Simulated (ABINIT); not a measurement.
# Quasiparticle gap of Ca2Pb (Fm-3m) in ABINIT, part 2 of 3

How does a plane-wave GW calculation on Ca2Pb (Fm-3m) run from the first input to the gap?

ABINIT 10.8.3; LDA and many-body steps on it, plane waves. Known limits of the many-body steps: not at the basis limit; model gap, bands may invert with spin-orbit coupling; mesh may overstate the screening; no spin-orbit coupling; coarse k mesh.

So far. Step 2 (Ground state): The gap is indirect, with the least direct gap 0.05 eV higher.

**3. Bands along the symmetry lines**

Level of this step: DFT, LDA, plane waves, norm-conserving pseudopotentials (ABINIT).

The cheap functional maps the bands first; the places of the edges decide which points the dearer methods must see.

The input, run.abi:

```
acell 3*1.0 Angstrom
rprim 
  0.000000000000 3.801573480000 3.801573480000
  3.801573480000 0.000000000000 3.801573480000
  3.801573480000 3.801573480000 0.000000000000
ntypat 2
znucl 20 82
natom 3
typat 1 1 2
xred 
  0.750000000000 0.750000000000 0.750000000000
  0.250000000000 0.250000000000 0.250000000000
  0.000000000000 0.000000000000 0.000000000000
pp_dirpath "pseudos"
pseudos "Ca.upf, Pb.upf"
ecut 32
iscf -2
irdden 1
kptopt 0
nkpt 50
kpt 
  0.00000000 0.00000000 0.00000000
  0.06250000 0.00000000 0.06250000
  0.12500000 0.00000000 0.12500000
  0.18750000 0.00000000 0.18750000
  0.25000000 0.00000000 0.25000000
  0.31250000 0.00000000 0.31250000
  0.37500000 0.00000000 0.37500000
  0.43750000 0.00000000 0.43750000
  0.50000000 0.00000000 0.50000000
  0.51562500 0.03125000 0.51562500
  0.53125000 0.06250000 0.53125000
  0.54687500 0.09375000 0.54687500
  0.56250000 0.12500000 0.56250000
  0.57812500 0.15625000 0.57812500
  0.59375000 0.18750000 0.59375000
  0.60937500 0.21875000 0.60937500
  0.62500000 0.25000000 0.62500000
  0.37500000 0.37500000 0.75000000
  0.32812500 0.32812500 0.65625000
  0.28125000 0.28125000 0.56250000
  0.23437500 0.23437500 0.46875000
  0.18750000 0.18750000 0.37500000
  0.14062500 0.14062500 0.28125000
  0.09375000 0.09375000 0.18750000
  0.04687500 0.04687500 0.09375000
  0.00000000 0.00000000 0.00000000
  0.06250000 0.06250000 0.06250000
  0.12500000 0.12500000 0.12500000
  0.18750000 0.18750000 0.18750000
  0.25000000 0.25000000 0.25000000
  0.31250000 0.31250000 0.31250000
  0.37500000 0.37500000 0.37500000
  0.43750000 0.43750000 0.43750000
  0.50000000 0.50000000 0.50000000
  0.50000000 0.46875000 0.53125000
  0.50000000 0.43750000 0.56250000
  0.50000000 0.40625000 0.59375000
  0.50000000 0.37500000 0.62500000
  0.50000000 0.34375000 0.65625000
  0.50000000 0.31250000 0.68750000
  0.50000000 0.28125000 0.71875000
  0.50000000 0.25000000 0.75000000
  0.50000000 0.21875000 0.71875000
  0.50000000 0.18750000 0.68750000
  0.50000000 0.15625000 0.65625000
  0.50000000 0.12500000 0.62500000
  0.50000000 0.09375000 0.59375000
  0.50000000 0.06250000 0.56250000
  0.50000000 0.03125000 0.53125000
  0.50000000 0.00000000 0.50000000
istwfk *1
nband 28
nbdbuf 2
tolwfr 1e-08
nstep 40
prtwf 0
prtvol 0
indata_prefix "in"
outdata_prefix "out"
tmpdata_prefix "tmp"
```

Launch:

```sh
OMP_NUM_THREADS=1 mpirun -n 4 abinit run.abi > log
```

Numbers of over 12 decimals in the logs are rounded to 6 here.

What it wrote:

```text
.Version 10.8.3 of ABINIT. v10.8.2 released Aug 2026.

 Symmetries : space group Fm -3 m (#225); Bravais cF (face-center cubic)
[... echo of the input left out ...]
== DATASET  1 ==================================================================
-   mpi_nproc: 4, omp_nthreads: 1 (-1 if OMP is not activated)

--- !DatasetInfo
iteration_state: {dtset: 1, }
dimensions: {natom: 3, nkpt: 50, mband: 28, nsppol: 1, nspinor: 1, nspden: 1, mpw: 6447, }
cutoff_energies: {ecut:  32.0, pawecutdg:  -1.0, }
electrons: {nelect:   4.20000000E+01, charge:   0.00000000E+00, occopt:   1.00000000E+00, tsmear:   1.00000000E-02, }

 Real(R)+Recip(G) space primitive vectors, cartesian coordinates (Bohr,Bohr^-1):
 R(1)=  0.0000000  7.1839327  7.1839327  G(1)= -0.0695998  0.0695998  0.0695998
 R(2)=  7.1839327  0.0000000  7.1839327  G(2)=  0.0695998 -0.0695998  0.0695998
 R(3)=  7.1839327  7.1839327  0.0000000  G(3)=  0.0695998  0.0695998 -0.0695998
 Unit cell volume ucvol=  7.4150958E+02 bohr^3
 Angles (23,13,12)=  6.00000000E+01  6.00000000E+01  6.00000000E+01 degrees

 getcut: wavevector=  0.0000  0.0000  0.0000  ngfft=  54  54  54
         ecut(hartree)=     32.000   => boxcut(ratio)=   2.08797

--- Pseudopotential description ------------------------------------------------
- Ca Generated using ONCVPSP code by D. R. Hamann
- 20.00000  10.00000  180309                  znucl, zion, pspdat
12 -1012 2 -1 1724                            pspcod,pspxc,lmax,lloc,mmax
     nproj     2     2     2
  pspatm : epsatm=   12.51424511
         --- l  ekb(1:nproj) -->
             0   10.026170    0.975458
             1    2.942990    0.445396
             2   -3.490458   -1.115963
 pspatm: atomic psp has been read  and splines computed

- Pb Generated using ONCVPSP code by D. R. Hamann
- 82.00000  22.00000  180309                  znucl, zion, pspdat
12 -1012 2 -1 1638                            pspcod,pspxc,lmax,lloc,mmax
     nproj     2     2     2
  pspatm : epsatm=   27.30978712
         --- l  ekb(1:nproj) -->
[...]
pspatm: atomic psp has been read  and splines computed

--------------------------------------------------------------------------------

================================================================================
 prteigrs : about to open file out_EIG
 Non-SCF case, kpt    1 (  0.00000  0.00000  0.00000), residuals and eigenvalues=
  7.84E-09  1.70E-09  3.08E-09  5.65E-09  8.18E-09  8.95E-09  2.13E-09  5.58E-09
  7.29E-09  4.16E-09  7.29E-09  9.90E-09  3.32E-09  3.18E-09  9.53E-09  4.88E-09
  5.95E-09  6.36E-09  5.09E-09  5.26E-09  7.23E-09  5.62E-09  5.20E-09  6.12E-09
  9.35E-09  8.86E-09  1.12E-07  5.62E-09
 -4.9187E+00 -2.7705E+00 -2.7705E+00 -2.7705E+00 -1.3316E+00 -1.3308E+00
 -6.4342E-01 -6.4342E-01 -6.4342E-01 -6.4029E-01 -6.4029E-01 -6.4029E-01
 -3.9641E-01 -3.9641E-01 -3.9641E-01 -3.9523E-01 -3.9523E-01 -1.2273E-01
[...]
8.96E-09  6.77E-09  3.92E-08  6.96E-05
[...]
Non-SCF case, kpt    3 (  0.12500  0.00000  0.12500), residuals and eigenvalues=
[...]
Non-SCF case, kpt   49 (  0.50000  0.03125  0.53125), residuals and eigenvalues=
[...]
Non-SCF case, kpt   50 (  0.50000  0.00000  0.50000), residuals and eigenvalues=
[...]
-3.9693E-01 -3.9652E-01 -3.9652E-01 -3.9522E-01 -3.9509E-01 -1.0235E-01
  9.0155E-02  1.6192E-01  1.6192E-01  1.8856E-01  2.1829E-01  2.4479E-01
[...]
--- !ResultsGS
iteration_state: {dtset: 1, }
comment   : Summary of ground state results
lattice_vectors:
- [  0.0000000,   7.1839327,   7.1839327, ]
- [  7.1839327,   0.0000000,   7.1839327, ]
- [  7.1839327,   7.1839327,   0.0000000, ]
lattice_lengths: [  10.15962,   10.15962,   10.15962, ]
lattice_angles: [ 60.000,  60.000,  60.000, ] # degrees, (23, 13, 12)
lattice_volume:   7.4150958E+02
convergence: {deltae:  0.000E+00, res2:  0.000E+00, residm:  9.962E-09, diffor:  0.000E+00, }
etotal    :  -2.87122503E+02
entropy   :   0.00000000E+00
fermie    :   1.63756291E-01
cartesian_stress_tensor: null
pressure_GPa: null
xred      :
- [  7.5000E-01,   7.5000E-01,   7.5000E-01, Ca]
- [  2.5000E-01,   2.5000E-01,   2.5000E-01, Ca]
- [  0.0000E+00,   0.0000E+00,   0.0000E+00, Pb]
cartesian_forces: null
force_length_stats: {min: null, max: null, mean: null, }

 Integrated electronic density in atomic spheres:
 ------------------------------------------------
 Atom  Sphere_radius  Integrated_density
[...]
================================================================================

 ----iterations are completed or convergence reached----

 Mean square residual over all n,k,spin=   59.191E-10; max=  99.621E-10
 reduced coordinates (array xred) for    3 atoms
[...]
0.250000000000      0.250000000000      0.250000000000
       0.000000000000      0.000000000000      0.000000000000

 cartesian coordinates (angstrom) at end:
[...]
length scales=  1.889726125908  1.889726125908  1.889726125908 bohr
              =  1.000000000000  1.000000000000  1.000000000000 angstroms
 prteigrs : about to open file out_EIG
 Eigenvalues (hartree) for nkpt=  50  k points:
 kpt#   1, nband= 28, wtk=  1.00000, kpt=  0.0000  0.0000  0.0000 (reduced coord)
[...]
kpt#   2, nband= 28, wtk=  1.00000, kpt=  0.0625  0.0000  0.0625 (reduced coord)
[...]
kpt#   3, nband= 28, wtk=  1.00000, kpt=  0.1250  0.0000  0.1250 (reduced coord)
[...]
kpt#  49, nband= 28, wtk=  1.00000, kpt=  0.5000  0.0313  0.5313 (reduced coord)
[...]
0.28730    0.28766    0.30067    0.30125
 kpt#  50, nband= 28, wtk=  1.00000, kpt=  0.5000  0.0000  0.5000 (reduced coord)
[...]
-0.64375   -0.64002   -0.64002   -0.63960   -0.39693   -0.39652   -0.39652   -0.39522
  -0.39509   -0.10235    0.09016    0.16192    0.16192    0.18856    0.21829    0.24479
   0.28770    0.28770    0.30101    0.30101

== END DATASET(S) ==============================================================
================================================================================

 -outvars: echo values of variables after computation  --------
            nband          28
             nkpt          50
          spgroup         225
 [... the other variables as echoed above ...]

 Calculation completed.
```

Run time: 97 s. Hardware: 4 MPI ranks of Intel Xeon Platinum 8488C (Sapphire Rapids), shared host; peak memory 0.46 GiB; 6.5 min of CPU time.

Numbers from this step:

* gap: 0.6748 eV
* k of the valence top: 0.5, 0.5, 0.5
* k of the conduction bottom: 0.5, 0, 0.5
* least direct gap: 0.7249 eV

The gap is 0.675 eV, as in the run before at this level.

Electronic bands along the path, in eV, zero at the top of the highest filled band:

| point | band 18 | band 19 | band 20 | band 21 | band 22 | band 23 | band 24 | band 25 |
| --- | --- | --- | --- | --- | --- | --- | --- | --- |
| Γ | -7.80 | -0.22 | -0.22 | -0.22 | 0.90 | 1.82 | 1.82 | 4.47 |
| halfway | -7.53 | -1.49 | -0.13 | -0.13 | 1.49 | 2.00 | 2.50 | 3.17 |
| X | -7.24 | -2.00 | -0.05 | -0.05 | 0.67 | 1.48 | 2.20 | 3.37 |
| halfway | -7.24 | -1.91 | -0.42 | -0.04 | 0.82 | 1.75 | 2.25 | 3.26 |
| U | -7.25 | -1.64 | -0.99 | -0.02 | 1.05 | 2.18 | 2.37 | 2.97 |
| jump to K | -7.25 | -1.64 | -0.99 | -0.02 | 1.05 | 2.18 | 2.37 | 2.97 |
| halfway | -7.51 | -1.48 | -0.40 | -0.05 | 1.85 | 2.03 | 3.05 | 3.17 |
| Γ | -7.80 | -0.22 | -0.22 | -0.22 | 0.90 | 1.82 | 1.82 | 4.47 |
| halfway | -7.60 | -1.38 | -0.11 | -0.11 | 1.95 | 1.95 | 2.36 | 3.37 |
| L | -7.37 | -1.97 | 0.00 | 0.00 | 2.09 | 2.26 | 2.26 | 2.71 |
| halfway | -7.31 | -1.71 | -0.78 | -0.06 | 1.52 | 2.32 | 2.63 | 2.83 |
| W | -7.24 | -1.29 | -1.29 | -0.36 | 1.27 | 2.31 | 2.31 | 3.04 |
| halfway | -7.24 | -1.82 | -0.55 | -0.23 | 0.99 | 1.91 | 2.28 | 3.22 |
| X | -7.24 | -2.00 | -0.05 | -0.05 | 0.67 | 1.48 | 2.20 | 3.37 |

The electronic bands as a text plot (rows in eV, shown from -8.0 to 3.1 only):

```
    2.8 |    +           ++++++++              +++++++++++++
    2.4 |    +++  ++++++++++++++ ++         +++++++++++++++++++++
    1.9 |++++++++++    +++    ++++++++++++++++++++++++       ++
    1.4 |     ++++ ++++    +++           ++           ++++++   ++
    1.0 |++       +    ++++          ++++                   ++++
    0.5 |          ++++                                         +
    0.1 |    ************************      *************       **
   -0.4 |****         ***       ***********         **  ********
   -0.9 |  **            ** ****   **    ***          **    *
   -1.3 |    ***           ***  ***         *           ****
   -1.8 |       ***********   **             ***********    *****
   -2.2 |
   -2.7 |
   -3.2 |
   -3.6 |
   -4.1 |
   -4.5 |
   -5.0 |
   -5.5 |
   -5.9 |
   -6.4 |
   -6.8 |
   -7.3 |     *******************            ********************
   -7.8 |*****                   ************
         Γ           X  U|K            Γ         L        W     X
```

**4. Empty states on the mesh, 2×2×2 mesh, 72 bands**

The sums over transitions need many empty states on a uniform mesh; this step solves for them.

The input, run.abi:

```
acell 3*1.0 Angstrom
rprim 
  0.000000000000 3.801573480000 3.801573480000
  3.801573480000 0.000000000000 3.801573480000
  3.801573480000 3.801573480000 0.000000000000
ntypat 2
znucl 20 82
natom 3
typat 1 1 2
xred 
  0.750000000000 0.750000000000 0.750000000000
  0.250000000000 0.250000000000 0.250000000000
  0.000000000000 0.000000000000 0.000000000000
pp_dirpath "pseudos"
pseudos "Ca.upf, Pb.upf"
ecut 32
ngkpt 2 2 2
nshiftk 1
shiftk 0 0 0
kptopt 1
chksymbreak 0
iscf -2
irdden 1
istwfk *1
nband 72
nbdbuf 6
tolwfr 1e-09
nstep 60
prtvol 0
indata_prefix "in"
outdata_prefix "out"
tmpdata_prefix "tmp"
```

What it wrote:

```text
.Version 10.8.3 of ABINIT. v10.8.2 released Aug 2026.

 Symmetries : space group Fm -3 m (#225); Bravais cF (face-center cubic)
[... echo of the input left out ...]
== DATASET  1 ==================================================================
-   mpi_nproc: 4, omp_nthreads: 1 (-1 if OMP is not activated)
-    --> not optimal distribution: autoparal keyword recommended in input file <--

--- !DatasetInfo
iteration_state: {dtset: 1, }
dimensions: {natom: 3, nkpt: 3, mband: 72, nsppol: 1, nspinor: 1, nspden: 1, mpw: 6434, }
cutoff_energies: {ecut:  32.0, pawecutdg:  -1.0, }
electrons: {nelect:   4.20000000E+01, charge:   0.00000000E+00, occopt:   1.00000000E+00, tsmear:   1.00000000E-02, }

 Real(R)+Recip(G) space primitive vectors, cartesian coordinates (Bohr,Bohr^-1):
 R(1)=  0.0000000  7.1839327  7.1839327  G(1)= -0.0695998  0.0695998  0.0695998
 R(2)=  7.1839327  0.0000000  7.1839327  G(2)=  0.0695998 -0.0695998  0.0695998
 R(3)=  7.1839327  7.1839327  0.0000000  G(3)=  0.0695998  0.0695998 -0.0695998
 Unit cell volume ucvol=  7.4150958E+02 bohr^3
 Angles (23,13,12)=  6.00000000E+01  6.00000000E+01  6.00000000E+01 degrees

 getcut: wavevector=  0.0000  0.0000  0.0000  ngfft=  54  54  54
         ecut(hartree)=     32.000   => boxcut(ratio)=   2.08797

--- Pseudopotential description ------------------------------------------------
- Ca Generated using ONCVPSP code by D. R. Hamann
- 20.00000  10.00000  180309                  znucl, zion, pspdat
12 -1012 2 -1 1724                            pspcod,pspxc,lmax,lloc,mmax
     nproj     2     2     2
  pspatm : epsatm=   12.51424511
         --- l  ekb(1:nproj) -->
             0   10.026170    0.975458
             1    2.942990    0.445396
             2   -3.490458   -1.115963
 pspatm: atomic psp has been read  and splines computed

- Pb Generated using ONCVPSP code by D. R. Hamann
- 82.00000  22.00000  180309                  znucl, zion, pspdat
12 -1012 2 -1 1638                            pspcod,pspxc,lmax,lloc,mmax
     nproj     2     2     2
  pspatm : epsatm=   27.30978712
         --- l  ekb(1:nproj) -->
[...]
pspatm: atomic psp has been read  and splines computed

--------------------------------------------------------------------------------

================================================================================
 prteigrs : about to open file out_EIG
 Non-SCF case, kpt    1 (  0.00000  0.00000  0.00000), residuals and eigenvalues=
  3.93E-10  1.98E-10  3.29E-10  6.39E-10  8.87E-10  5.60E-10  1.52E-10  2.26E-10
  3.18E-10  2.62E-10  7.32E-10  9.42E-10  3.31E-10  5.31E-10  9.83E-10  2.61E-10
  4.44E-10  6.97E-10  1.44E-10  3.47E-10  5.03E-10  4.44E-10  2.76E-10  8.50E-10
[...]
-4.9187E+00 -2.7705E+00 -2.7705E+00 -2.7705E+00 -1.3316E+00 -1.3308E+00
 -6.4342E-01 -6.4342E-01 -6.4342E-01 -6.4029E-01 -6.4029E-01 -6.4029E-01
 -3.9641E-01 -3.9641E-01 -3.9641E-01 -3.9523E-01 -3.9523E-01 -1.2273E-01
[...]
9.8307E-01  9.8307E-01  9.8307E-01  9.8782E-01  9.8782E-01  9.8782E-01
  1.0320E+00  1.0534E+00  1.0952E+00  1.0984E+00  1.1082E+00  1.1082E+00
 prteigrs : prtvol=0 or 1, do not print more k-points.

--- !ResultsGS
iteration_state: {dtset: 1, }
comment   : Summary of ground state results
lattice_vectors:
- [  0.0000000,   7.1839327,   7.1839327, ]
- [  7.1839327,   0.0000000,   7.1839327, ]
- [  7.1839327,   7.1839327,   0.0000000, ]
lattice_lengths: [  10.15962,   10.15962,   10.15962, ]
lattice_angles: [ 60.000,  60.000,  60.000, ] # degrees, (23, 13, 12)
lattice_volume:   7.4150958E+02
convergence: {deltae:  0.000E+00, res2:  0.000E+00, residm:  9.856E-10, diffor:  0.000E+00, }
etotal    :  -2.87122503E+02
entropy   :   0.00000000E+00
fermie    :   1.63756291E-01
cartesian_stress_tensor: null
pressure_GPa: null
xred      :
- [  7.5000E-01,   7.5000E-01,   7.5000E-01, Ca]
- [  2.5000E-01,   2.5000E-01,   2.5000E-01, Ca]
- [  0.0000E+00,   0.0000E+00,   0.0000E+00, Pb]
cartesian_forces: null
force_length_stats: {min: null, max: null, mean: null, }

 Integrated electronic density in atomic spheres:
 ------------------------------------------------
 Atom  Sphere_radius  Integrated_density
[...]
================================================================================

 ----iterations are completed or convergence reached----

 Mean square residual over all n,k,spin=   49.233E-11; max=  98.559E-11
 reduced coordinates (array xred) for    3 atoms
[...]
0.250000000000      0.250000000000      0.250000000000
       0.000000000000      0.000000000000      0.000000000000

 cartesian coordinates (angstrom) at end:
    1      5.702360     5.702360     5.702360
    2      1.900787     1.900787     1.900787
    3      0.000000     0.000000     0.000000
 length scales=  1.889726125908  1.889726125908  1.889726125908 bohr
              =  1.000000000000  1.000000000000  1.000000000000 angstroms
 prteigrs : about to open file out_EIG
 Eigenvalues (hartree) for nkpt=   3  k points:
 kpt#   1, nband= 72, wtk=  0.12500, kpt=  0.0000  0.0000  0.0000 (reduced coord)
[...]
0.96194    0.97678    0.97678    0.97678    0.98307    0.98307    0.98307    0.98782
   0.98782    0.98782    1.03201    1.05343    1.09515    1.09838    1.10824    1.10824
 prteigrs : prtvol=0 or 1, do not print more k-points.

== END DATASET(S) ==============================================================
================================================================================

 -outvars: echo values of variables after computation  --------
            nband          72
             nkpt           3
          spgroup         225
 [... the other variables as echoed above ...]

 Calculation completed.
```

Wall time 14 s (4 MPI ranks); peak memory 0.35 GiB; 56 s of CPU time.

Numbers from this step:

| Property | Result |
| --- | --- |
| gap | 0.6748 eV |
| k of the valence top | 0.5, 0, 0 |
| k of the conduction bottom | 0.5, 0.5, 0 |
| least direct gap | 0.7249 eV |
| k points computed | 3 |
| lowest point of the top converged band, above the valence top | 22.42 eV |

On this mesh the gap is 0.675 eV.

(Part 2 of 3 ends here.)

[Paths, hosts, dates, memory and timing lines, banners, echoed tables and standing remarks are left out of the program output.]

[Logs are printed without paths, hosts, clocks, repeated set-up lines and the standing remarks that a program may print on its own settings, such as how far it seeks lower states.]

[Runs of the session that timed out or met a known fault of the program may be left out.]

[Hosts, paths, dates, database ids (printed as entryN), source tags and the programs' standing remarks are cut or masked in the printed files.]

[G0W0 gaps are taken among the corrected bands and points alone; a level outside them can change the order at an edge.]

[Where the unnamed code stands beside ABINIT at settings called matched, ABINIT's density can come from a denser mesh and the files from another edition; pairs whose starting gaps differed by over 0.03 eV were left out, so agreement reads better than it is.]
